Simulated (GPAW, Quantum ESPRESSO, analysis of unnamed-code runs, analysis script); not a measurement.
## Al2O3 (R-3c):B_Al, transition levels from a 80-atom cell (GPAW)

Aim: transition levels and formation energies of B_Al in Al2O3 (R-3c), from a cell of 80 host atoms with 1 Al taken out and 1 B put in.

Program: GPAW 26.7.0. Level of theory: GPAW plane-wave PAW DFT, PBEsol. Results are calculated unless marked as measured.

**1. The structure**

The cell holds 80 atoms: 31 Al, 1 B and 48 O. Its edges and angles: a = 10.292 Å, b = 10.292 Å, c = 10.292 Å, α = 55.4°, β = 55.4°, γ = 55.4°. It derives from Al2O3 (space group R-3c). Nearest the centre at fractional (0.426, 0.426, 0.426): B2 at 0.00 Å, O49 at 1.86 Å, O20 at 1.86 Å, O26 at 1.86 Å, O25 at 1.98 Å, O18 at 1.98 Å, O47 at 1.98 Å, Al1 at 2.66 Å.

Coordinates:

```xyz
80
Lattice="4.7800 2.7597 8.6863 -4.7800 2.7597 8.6863 0.0000 -5.5194 8.6863" Properties=species:S:1:pos:R:3 pbc="T T T"
Al    0.0000    0.0000    8.4421
B     0.0000    0.0000   11.1020
Al    0.0000    0.0000    1.9274
Al    0.0000    0.0000    4.5873
O     0.9295   -1.3799    5.4289
O     1.6598    0.1151    7.6005
O    -1.6598   -0.1151    5.4289
O     0.7302    1.4949    5.4289
O    -0.7302   -1.4949    7.6005
O    -0.9295    1.3799    7.6005
Al    0.0000   -2.7597   12.7853
Al    0.0000   -2.7597   15.4451
Al    0.0000   -2.7597    6.2706
Al    0.0000   -2.7597    8.9304
O     0.9295   -4.1396    9.7721
O     1.6598   -2.6447   11.9436
O    -1.6598   -2.8748    9.7721
O     0.7302   -1.2648    9.7721
O    -0.7302   -4.2546   11.9436
O    -0.9295   -1.3799   11.9436
Al   -2.3900    1.3799   12.7853
Al   -2.3900    1.3799   15.4451
Al   -2.3900    1.3799    6.2706
Al   -2.3900    1.3799    8.9304
O    -1.4605    0.0000    9.7721
O    -0.7302    1.4949   11.9436
O    -4.0497    1.2648    9.7721
O    -1.6598    2.8748    9.7721
O    -3.1202   -0.1151   11.9436
O    -3.3195    2.7597   11.9436
Al   -2.3900   -1.3799   17.1284
Al   -2.3900   -1.3799   19.7883
Al   -2.3900   -1.3799   10.6137
Al   -2.3900   -1.3799   13.2736
O    -1.4605   -2.7597   14.1152
O    -0.7302   -1.2648   16.2868
O    -4.0497   -1.4949   14.1152
O    -1.6598    0.1151   14.1152
O    -3.1202   -2.8748   16.2868
O    -3.3195    0.0000   16.2868
Al    2.3900    1.3799   12.7853
Al    2.3900    1.3799   15.4451
Al    2.3900    1.3799    6.2706
Al    2.3900    1.3799    8.9304
O     3.3195    0.0000    9.7721
O     4.0497    1.4949   11.9436
O     0.7302    1.2648    9.7721
O     3.1202    2.8748    9.7721
O     1.6598   -0.1151   11.9436
O     1.4605    2.7597   11.9436
Al    2.3900   -1.3799   17.1284
Al    2.3900   -1.3799   19.7883
Al    2.3900   -1.3799   10.6137
Al    2.3900   -1.3799   13.2736
O     3.3195   -2.7597   14.1152
O     4.0497   -1.2648   16.2868
O     0.7302   -1.4949   14.1152
O     3.1202    0.1151   14.1152
O     1.6598   -2.8748   16.2868
O     1.4605    0.0000   16.2868
Al    0.0000    2.7597   17.1284
Al    0.0000    2.7597   19.7883
Al    0.0000    2.7597   10.6137
Al    0.0000    2.7597   13.2736
O     0.9295    1.3799   14.1152
O     1.6598    2.8748   16.2868
O    -1.6598    2.6447   14.1152
O     0.7302    4.2546   14.1152
O    -0.7302    1.2648   16.2868
O    -0.9295    4.1396   16.2868
Al    0.0000    0.0000   21.4716
Al    0.0000    0.0000   24.1314
Al    0.0000    0.0000   14.9568
Al    0.0000    0.0000   17.6167
O     0.9295   -1.3799   18.4584
O     1.6598    0.1151   20.6299
O    -1.6598   -0.1151   18.4584
O     0.7302    1.4949   18.4584
O    -0.7302   -1.4949   20.6299
O    -0.9295    1.3799   20.6299
```

The host's dielectric constants go in as inputs: (3.30, 3.30, 3.26) along x, y and z for the electrons alone, (9.71, 9.71, 11.85) along x, y and z with the ions, from a response run on this crystal (DFPT, PBEsol, ph.x of Quantum ESPRESSO) at that run's own cell.

The cell's shortest repeat is 9.6 Å.

**2. GPAW: the charge states**

Each charge needs its own total energy at its own relaxed structure. GPAW starts from the structures that Quantum ESPRESSO relaxed in the same cell. A uniform background keeps charged cells neutral.

Method: GPAW plane-wave PAW DFT, PBEsol. One state in full; the table below says how the others differ.

The input, run.py:

```python
import numpy as np
from ase.io import read, write
from ase.parallel import parprint, world
from gpaw import GPAW, PW
from gpaw import setup_paths
from ase.optimize import BFGS

setup_paths.insert(0, '.')
atoms = read('POSCAR')
magmoms = np.zeros(len(atoms))
magmoms[[1, 48, 19, 25, 24]] = 1 / 5
atoms.set_initial_magnetic_moments(magmoms)
calc = GPAW(mode=PW(550),
            xc='PBEsol',
            kpts=[[0.25, 0.25, 0.25]],
            charge=-1,
            occupations={'name': 'fermi-dirac', 'width': 0.001, 'fixmagmom': True},
            nbands=201,
            convergence={'density': 1e-05, 'forces': 0.001},
            maxiter=150,
            symmetry='off',
            txt='gpaw.txt')
atoms.calc = calc
opt = BFGS(atoms, trajectory='relax.traj', logfile='-')
done = opt.run(fmax=0.025, steps=80)
parprint('Converged:', done)
energy = atoms.get_potential_energy()
forces = atoms.get_forces()
parprint(f'Energy: {energy:.6f} eV, largest force {np.linalg.norm(forces, axis=1).max():.4f} eV/A')
calc.write('gs.gpw')
write('final.xyz', atoms)
parprint('Moments:', atoms.get_magnetic_moments().round(3))
for s in range(calc.get_number_of_spins()):
    parprint('Levels (eV), spin', s, calc.get_eigenvalues(kpt=0, spin=s)[-16:].round(3))
field = calc.get_electrostatic_potential()
if world.rank == 0:
    np.save('potential.npy', field)
field = calc.get_pseudo_density()
if world.rank == 0:
    np.save('density.npy', field)
field = calc.get_pseudo_density(spin=0) - calc.get_pseudo_density(spin=1)
if world.rank == 0:
    np.save('spin.npy', field)
```

The input, POSCAR:

```
Al B  Al O  Al O  Al O  Al O  Al O  Al O  Al O  Al O 
 1.0000000000000000
     4.7799813493931840    2.7597235716810609    8.6862846279751231
    -4.7799813493931840    2.7597235716810609    8.6862846279751231
     0.0000000000000000   -5.5194471433621226    8.6862846279751231
 Al  B   Al  O   Al  O   Al  O   Al  O   Al  O   Al  O   Al  O   Al  O  
   1   1   2   6   4   6   4   6   4   6   4   6   4   6   4   6   4   6
Direct
  0.3317978475630561  0.3317686218851766  0.3315610439693910
  0.4484380820937729  0.4483335598261773  0.4481328993461572
[... 8 atom lines left out ...]
  0.3261293778345287  0.3243482973345456  0.8229972515023248
[... 6 atom lines left out ...]
  0.3708311498335602  0.2022031124661559  0.5335604961249744
[... 1 atom line left out ...]
  0.2994328902088366  0.4730972532112041  0.6094284069177651
[... 4 atom lines left out ...]
  0.2022360486364253  0.5337728809647377  0.3705762648272641
  0.4731800011739137  0.6096282850430522  0.2991017680414428
[... 6 atom lines left out ...]
  0.0851804879339653  0.5701503639834984  0.5628216446420006
[... 13 atom lines left out ...]
  0.5338182692285900  0.3707817545679138  0.2019807002630214
[... 1 atom line left out ...]
  0.6097284551294183  0.2993253003764600  0.4728925851778676
[... 3 atom lines left out ...]
  0.5630874130836273  0.0851500126265825  0.5699189135292650
[... 9 atom lines left out ...]
  0.5702011037226825  0.5630218581588758  0.0849193230131561
[... 16 atom lines left out ...]
  0.7736617320067551  0.9781340084221991  0.6226761143604842
```

Launch:

```bash
> gpaw-setup -f PBEsol Al B O
> OMP_NUM_THREADS=1 mpirun -n 4 gpaw python run.py > stdout
```

Log:

```text
[shortened: banners, details of potentials and solvers, and blank lines are left out]
Input parameters:
  mode=PW(ecut=550.0),
  charge=-1,
  convergence={'density': 1e-05, 'forces': 0.001},
  kpts=KPoints(kpts=array([[0.25, 0.25, 0.25]])),
  maxiter=150,
  nbands=201,
  occupations=Occupations(name='fermi-dirac', width=0.001, fixmagmom=True),
  symmetry=Symmetry(point_group=False, time_reversal=False),
  xc=XC(name='PBEsol')
Atoms  # Å, Bohr magnetons
|    | symbol |         x |         y |         z |    initial magnetic moments |
|  0 |     Al |  0.000140 |  0.001226 |  8.643961 | ( 0.0000,  0.0000,  0.0000) |
[...]
Unit cell  # Å
| periodic |         x |         y |        z |   lengths |    angles |
|      yes |  4.779981 |  2.759724 | 8.686285 | 10.291542 | 55.350205 |
|      yes | -4.779981 |  2.759724 | 8.686285 | 10.291542 | 55.350205 |
|      yes |  0.000000 | -5.519447 | 8.686285 | 10.291542 | 55.350204 |
Number of symmetries: 1
|   | kind |            matrix            |
| 0 |  E   |  1, 0, 0,  0, 1, 0,  0, 0, 1 |
BZ-sampling:
  Number of BZ points: 1
  Number of IBZ points: 1
K-points  # in reciprocal-cell coordinates
|   |                                coordinates |     weight |
| 0 | (  0.25000000,   0.25000000,   0.25000000) | 1.00000000 |
Plane wave coefficients: 20148
Cutoff: 550.0 eV
Spin-components: 2 (collinear spins)
Bands:           201
Projectors:      400
Spin-degeneracy: 1
Datatype:        complex128
Density:
  Valence electrons: 384.0
  Components: 2
  Grid points: [56 56 56]
  Charge: -1.0  # |e|
Potential:
  Grid points: [56 56 56]
species:
  Al:
[...]
Energy contributions:
  Kinetic:         631.435053
  Coulomb:        -533.723436
  Zero:              4.579894
  External:          0.000000
  Xc:             -716.541519
  Entropy:          -0.000000
[...]
Free energy:    -614.250008
  Extrapolated:   -614.250008
[...]
Total magnetic moment: (0.000000, 0.000000, 1.000000)
Local magnetic moments
|        x |        y |         z |
| 0.000000 | 0.000000 | -0.000383 |  # Al   0
[...]
Fermi levels: 12.023, 10.719
[...]
| band index |      eig [eV] | occ [0-1] |      eig [eV] | occ [0-1] |
|          0 |       -13.223 |     1.000 |       -13.207 |     1.000 |
[...]
Gap: 0.608 eV
[...]
Forces  # eV/Ang
|        x |        y |        z |
|  0.00199 |  0.00147 | -0.07240 |  # Al   0
[...]
SCF iterations
|iter     | |      energy | eigst |  dens |force |  magmom |
[...]
Converged in 7 steps
[...]
Energy contributions relative to reference atoms: (reference = -302590.229829)
Energy contributions:
  Kinetic:         631.536255
  Coulomb:        -533.798855
  Zero:              4.578900
  External:          0.000000
  Xc:             -716.568933
  Entropy:          -0.000000
[...]
Free energy:    -614.252633
  Extrapolated:   -614.252633
[...]
Total magnetic moment: (0.000000, 0.000000, 0.999997)
Local magnetic moments
|        x |        y |         z |
| 0.000000 | 0.000000 | -0.000353 |  # Al   0
[...]
Fermi levels: 12.023, 10.719
[...]
| band index |      eig [eV] | occ [0-1] |      eig [eV] | occ [0-1] |
|          0 |       -13.227 |     1.000 |       -13.210 |     1.000 |
[...]
Gap: 0.582 eV
[...]
Forces  # eV/Ang
|        x |        y |        z |
|  0.00044 |  0.00003 | -0.02250 |  # Al   0
[key lines of the parts left out:]
dipole moment: (0.155162, 0.584359, -18.120415)  # |e|*Ang
```

It took 8 min on 4 MPI ranks of Arm Neoverse V1, shared host; peak memory 2.8 GiB.

The runs, on 4 MPI ranks of Arm Neoverse V1, shared host:

| charge | moment held (μB) | k-points | occupations | outcome | force calls | largest force component (eV/Å) | time |
| --- | --- | --- | --- | --- | --- | --- | --- |
| 0 | no spin | one point at (¼, ¼, ¼) | 0.001 eV wide | converged | 4 | 0.022 | 3.3 min |
| −1 | 1 | one point at (¼, ¼, ¼) | 0.001 eV wide | converged | 4 | 0.023 | 8 min |
| +1 | 1 | one point at (¼, ¼, ¼) | 0.001 eV wide | converged | 5 | 0.017 | 14 min |

**3. Corrections and levels**

A charged cell interacts with its periodic copies and the background. The energy of a point charge, screened by the host's static dielectric constant, removes the leading part. The potential at far atoms (Gaussian weight of 0.7 Å), less the host's and less the model's, gives a shift, which enters times the charge.

The host is the defect-free supercell at the same k-points; band edges come from the unit cell, dense mesh. Chemical potentials: Al (fcc), B (alpha-rhombohedral (B12)) and O (O2 molecule), in the same program.

GPAW, by state, in eV:

| charge | moment (μB) | energy over the host, electrons at the valence top | point-charge term | shift at far sites | its spread | correction |
| --- | --- | --- | --- | --- | --- | --- |
| 0 | 0 | 0.280 | 0.000 | -0.136 | 0.074 | 0.000 |
| −1 | 1 | 6.076 | 0.227 | -0.106 | 0.038 | 0.333 |
| +1 | 1 | -0.068 | 0.227 | -0.178 | 0.079 | 0.049 |

Potentials at atomic sites for charge −1, some of the atoms:

| atom | distance from the model charge, at the starting site (Å) | potential less the host's (eV) | point-charge model (eV) |
| --- | --- | --- | --- |
| O20 | 1.734 | -0.198 | 0.352 |
| O47 | 2.175 | 0.882 | 0.210 |
| Al11 | 3.229 | -0.268 | 0.018 |
| O50 | 3.233 | -0.139 | 0.011 |
| Al54 | 3.524 | -0.246 | -0.011 |
| Al44 | 3.549 | 0.038 | -0.013 |
| O6 | 3.906 | 0.340 | -0.023 |
| O35 | 4.320 | -0.169 | -0.053 |
| O46 | 4.381 | -0.124 | -0.058 |
| O27 | 4.472 | -0.118 | -0.065 |
| O40 | 4.776 | -0.102 | -0.068 |
| O7 | 5.069 | -0.207 | -0.070 |
| O55 | 5.265 | -0.258 | -0.090 |
| O69 | 5.402 | -0.173 | -0.070 |
| Al31 | 5.468 | -0.170 | -0.079 |
| Al71 | 5.761 | -0.242 | -0.087 |

Levels between the charges obtained, the lowest state of each, in eV from the valence top:

| level | corrected | uncorrected |
| --- | --- | --- |
| (+1/0) | 0.299 | 0.348 |
| (0/−1) | 6.129 | 5.796 |

Limit set by the element alone; other compounds of these elements are not counted. Chemical potentials from the elements' reference states: Al 0.00 eV, O -5.10 eV, B 0.00 eV. Formation energy by charge state (Al-rich; gap 5.98 eV):

| charge | at valence top (eV) | at conduction bottom (eV) | correction included (eV) |
| --- | --- | --- | --- |
| +1 | 2.97 | 8.95 | 0.05 |
| 0 | 3.27 | 3.27 | 0.00 |
| −1 | 9.40 | 3.42 | 0.33 |

Fermi level (eV), lowest formation energy (eV) and a bar from the least value:
```
     0.00       2.97 
     0.54       3.27 ##############################
     1.09       3.27 ##############################
     1.63       3.27 ##############################
     2.17       3.27 ##############################
     2.71       3.27 ##############################
     3.26       3.27 ##############################
     3.81       3.27 ##############################
     4.35       3.27 ##############################
     4.89       3.27 ##############################
     5.43       3.27 ##############################
     5.98       3.27 ##############################
```

Limit set by the element alone; other compounds of these elements are not counted. Chemical potentials from the elements' reference states: O 0.00 eV, Al -7.64 eV, B 0.00 eV. Formation energy by charge state (O-rich; gap 5.98 eV):

| charge | at valence top (eV) | at conduction bottom (eV) | correction included (eV) |
| --- | --- | --- | --- |
| +1 | -4.67 | 1.31 | 0.05 |
| 0 | -4.37 | -4.37 | 0.00 |
| −1 | 1.76 | -4.22 | 0.33 |

(Fermi level (eV), lowest formation energy (eV)): (0.00, -4.67), (0.54, -4.37), (1.09, -4.37), (1.63, -4.37), (2.17, -4.37), (2.71, -4.37), (3.26, -4.37), (3.81, -4.37), (4.35, -4.37), (4.89, -4.37), (5.43, -4.37), (5.98, -4.37)

**4. Results**

```
gap of the host                                                                                            : 5.98 eV
level (plus 1/0)                                                                                           : 0.30 eV above the valence top
formation energy at charge plus 1, Fermi level at the valence top, the exchanged atoms from their elements : 2.97 eV
formation energy at charge 0, Fermi level at the valence top, the exchanged atoms from their elements      : 3.27 eV
```

What this shows: With GPAW, B_Al has (+1/0) at 0.30 eV above the valence top, in a gap of 5.98 eV (charges −1 to +1 were run). The largest correction, 0.333 eV at charge −1, is 0.227 eV from the point charge and 0.106 eV from the shift. Of the steps between neighbouring charges, (0/−1) (6.13 eV) lies outside the gap. Where such a step puts a carrier into a host band, it costs more at these k-points than at the band edge (no band-filling term is applied), and its value means little; where the carrier stays bound, the too small gap or a large relaxation puts the step outside. At charge +1, the highest that was run, a filled one-electron level stands about 0.3 eV above the valence top, so further levels may lie in the gap at charges that weren't run. At some charges B2 ends up to 0.8 Å off the site that it was put on. Under O-rich conditions the lowest formation energy of the charges run is negative for Fermi levels from 0.00 to 5.98 eV. The foreign element is taken from its own standard phase; compounds that it forms with the host's elements would lower its chemical potential, for oxides and fluorides by several eV, and raise these energies as much. Where the chemical potentials rest on the O2 molecule, as in the limit rich in that element, it is taken at 0 K, with no correction of the binding and no zero-point energy. Keep in mind: one k-point off the zone centre stands for the whole zone; PBEsol makes the gap too small and tends to spread out bound carriers.

[Logs are printed without paths, hosts, clocks, repeated set-up lines and the standing remarks that a program may print on its own settings, such as how far it seeks lower states.]

[Hosts, paths, dates, database ids (printed as entryN), source tags and the programs' standing remarks are cut or masked in the printed files.]

[Where a table of states has a column of steps, it counts the stored structures, which are thinned; the runs took as many ionic steps or more.]

[For some hosts the program warned that the k-mesh of the response run may be too coarse for force constants and the static dielectric constant; such warnings are not shown here.]

[This study's Quantum ESPRESSO runs used version 7.5.]
